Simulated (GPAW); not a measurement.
# Energy-loss spectra of AlP at finite momentum

What would EELS show for AlP at finite q? The cell comes from an older database entry, whose edges can differ from later determinations, mostly by under a per cent.

Main program and level: GPAW 26.7.0; DFT, PBE, plane-wave PAW (GPAW data sets), scalar-relativistic, RPA, finite momentum transfer.

Report form: the programs' logs are mostly left out.

The database entry behind the starting cell differs from later determinations by our own check (0.1 to 0.3 % short, probably kX units), so it need not match the best structure at ambient conditions.

### 1. The starting structure

Symmetry: F-43m, No. 216, cubic system. Conventional cell: a = 5.451 Å, b = 5.451 Å, c = 5.451 Å, α = 90.00°, β = 90.00°, γ = 90.00°. Nearest to P lie 4 Al at 2.36 Å. Nearest to Al lie 4 P at 2.36 Å. Farther neighbours are not listed.

Coordinates:

```cif
data_structure
_symmetry_space_group_name_H-M 'F-43m'
_symmetry_Int_Tables_number 216
_cell_length_a 5.4510
_cell_length_b 5.4510
_cell_length_c 5.4510
_cell_angle_alpha 90.000
_cell_angle_beta 90.000
_cell_angle_gamma 90.000
_cell_volume 161.97
loop_
_atom_site_label
_atom_site_type_symbol
_atom_site_symmetry_multiplicity
_atom_site_Wyckoff_symbol
_atom_site_fract_x
_atom_site_fract_y
_atom_site_fract_z
_atom_site_occupancy
P1 P 4 c 0.25000 0.25000 0.25000 1
Al1 Al 4 a 0.00000 0.00000 0.00000 1
```

### 2. Ground state

First the ground state: is it a metal or has it a gap?

This step: DFT, PBE, plane-wave PAW (GPAW data sets), scalar-relativistic, ground state (GPAW 26.7.0).

gs.py

```python
from ase import Atoms
from ase.dft.bandgap import bandgap
from gpaw import GPAW, PW, FermiDirac

atoms = Atoms(['P', 'Al'],
              cell=[[0.000000000000, 2.725500000000, 2.725500000000],
                    [2.725500000000, 0.000000000000, 2.725500000000],
                    [2.725500000000, 2.725500000000, 0.000000000000]],
              scaled_positions=[[0.750000000000, 0.750000000000, 0.750000000000],
                                [0.000000000000, 0.000000000000, 0.000000000000]],
              pbc=[True, True, True])
atoms.calc = GPAW(mode=PW(500), xc='PBE', kpts={'size': (7, 7, 7), 'gamma': True},
                  occupations=FermiDirac(0.05), maxiter=150, txt='gs.txt')
print('energy (eV)', atoms.get_potential_energy())
print('Fermi level (eV)', atoms.calc.get_fermi_level())
print('valence electrons', atoms.calc.get_number_of_electrons())
print('gap (eV)', bandgap(atoms.calc, output=None)[0])
print('direct gap (eV)', bandgap(atoms.calc, direct=True, output=None)[0])
atoms.calc.write('gs.gpw')
```

Started as:

```
> OMP_NUM_THREADS=1 python gs.py
```

Elapsed: 2.8 s, on 1 thread of Arm Neoverse V2, shared host; peak memory 0.13 GiB.

Read-outs, printed or worked out from the files:

* energy: -10.32 eV
* Fermi energy: 5.133 eV
* gap on the k-mesh: 1.696 eV
* direct gap on the mesh: 3.343 eV
* electrons: 8

There is a gap, 1.70 eV on this mesh (points off the mesh can give less).

### 3. Bands for the response

The response needs many more empty bands than the density does.

This step: DFT, PBE, plane-wave PAW (GPAW data sets), scalar-relativistic, bands at fixed density (GPAW 26.7.0).

nscf.py

```python
from ase.dft.bandgap import bandgap
from gpaw import GPAW, FermiDirac

calc = GPAW('gs.gpw').fixed_density(kpts={'size': (11, 11, 11), 'gamma': True}, nbands=32, convergence={'bands': 26},
                                    occupations=FermiDirac(0.001), txt='nscf.txt')
print('gap (eV)', bandgap(calc, output=None)[0])
print('direct gap (eV)', bandgap(calc, direct=True, output=None)[0])
print('top band over the Fermi level (eV)', min(calc.get_eigenvalues(kpt=k)[25] for k in range(len(calc.get_ibz_k_points()))) - calc.get_fermi_level())
calc.write('full.gpw', mode='all')
```

Started as:

```
> OMP_NUM_THREADS=1 python nscf.py
```

The job ended after 19 s (1 thread; peak memory 0.17 GiB).

This step gave:

```
gap on the k-mesh : 1.620 eV
```

### 4. Loss at finite momentum

The inverse dielectric function at finite momentum is what electrons and inelastic X-rays measure.

This step: DFT, PBE, plane-wave PAW (GPAW data sets), scalar-relativistic, RPA, finite momentum transfer (GPAW 26.7.0).

eels.py

```python
import numpy as np
from gpaw.response.df import DielectricFunction

df = DielectricFunction('full.gpw', frequencies={'type': 'nonlinear', 'domega0': 0.03, 'omega2': 8},
                        ecut=60,
                        eta=0.15,
                        nbands=26,
                        txt='df.txt')
for i, q_c in enumerate([[0.0909090909, 0.0000000000, 0.0000000000], [0.2727272727, 0.0000000000, 0.0000000000], [0.5454545455, 0.0000000000, 0.0000000000]]):
    df.get_eels_spectrum(xc='RPA', q_c=np.array(q_c), filename=f'eels_{i}.csv')
```

Started as:

```
> OMP_NUM_THREADS=1 python eels.py
```

Run time: 13 s. Hardware: 1 thread; peak memory 0.25 GiB.

Read-outs, printed or worked out from the files:

| Item | Value |
| --- | --- |
| centre of weight of the strongest loss peak in the window | 16.97 eV |

The momentum lies along (-0.58, 0.58, 0.58); shown as far as the bands summed reach, 28 eV. The loss function −Im 1/ε(q,E) by energy loss; read off at these points:

| energy loss (eV) | q = 0.18 Å⁻¹ | q = 0.54 Å⁻¹ | q = 1.09 Å⁻¹ |
| --- | --- | --- | --- |
| 0.0 | 0 | 0 | 0 |
| 1.0 | 0.00136 | 0.00113 | 7.7e-4 |
| 2.0 | 0.00296 | 0.00249 | 0.00170 |
| 3.0 | 0.00545 | 0.00718 | 0.00415 |
| 4.0 | 0.0252 | 0.0155 | 0.0118 |
| 5.0 | 0.0587 | 0.0345 | 0.0188 |
| 6.0 | 0.0939 | 0.0700 | 0.0479 |
| 7.0 | 0.113 | 0.0961 | 0.0767 |
| 8.0 | 0.181 | 0.149 | 0.118 |
| 9.0 | 0.257 | 0.186 | 0.164 |
| 10.0 | 0.281 | 0.269 | 0.193 |
| 11.0 | 0.380 | 0.320 | 0.225 |
| 12.0 | 0.519 | 0.464 | 0.290 |
| 13.0 | 0.696 | 0.730 | 0.391 |
| 14.0 | 1.35 | 0.954 | 0.463 |
| 15.0 | 2.14 | 1.33 | 0.563 |
| 15.7 | 3.08 | 1.73 | 0.618 |
| 16.0 | 2.82 | 1.72 | 0.722 |
| 17.0 | 3.03 | 2.54 | 0.971 |
| 17.3 | 3.08 | 2.56 | 0.976 |
| 18.0 | 2.99 | 2.79 | 1.23 |
| 18.7 | 2.22 | 2.81 | 1.26 |
| 19.0 | 2.02 | 2.61 | 1.32 |
| 20.0 | 1.30 | 1.78 | 1.85 |
| 21.0 | 0.752 | 1.29 | 1.68 |
| 21.8 | 0.604 | 0.958 | 2.03 |
| 22.0 | 0.580 | 0.913 | 1.95 |
| 23.0 | 0.432 | 0.630 | 1.60 |
| 24.0 | 0.302 | 0.454 | 1.03 |
| 25.0 | 0.269 | 0.301 | 0.770 |
| 26.0 | 0.248 | 0.241 | 0.589 |
| 27.0 | 0.189 | 0.178 | 0.393 |
| 28.0 | 0.156 | 0.123 | 0.256 |

The most distinct maxima of the loss function −Im 1/ε(q,E) (q = 0.18 Å⁻¹) lie at 15.7 and 17.3 eV, the highest at 17.3 eV.

### 5. Outcome

| Quantity | Value |
| --- | --- |
| centre of weight of the strongest loss peak in the window (loss at finite momentum, q = 0.18 per Å) | 17.0 eV |

What this shows: At q = 0.18 Å⁻¹ the loss function has distinct maxima near 15.7 eV, 17.2 eV and 17.9 eV. Heights and fine structure depend on the k-mesh and the broadening typed. The window ends at 28 eV, and stronger loss can lie above it. Excitons are missing, and the PBE gap sets the onset of loss too low as a rule.

[Machine, clock and banner lines and Python warnings are left out of the logs.]

[Logs are printed without paths, hosts, clocks, repeated set-up lines and the standing remarks that a program may print on its own settings, such as how far it seeks lower states.]

[Hosts, paths, dates, database ids (printed as entryN), source tags and the programs' standing remarks are cut or masked in the printed files.]
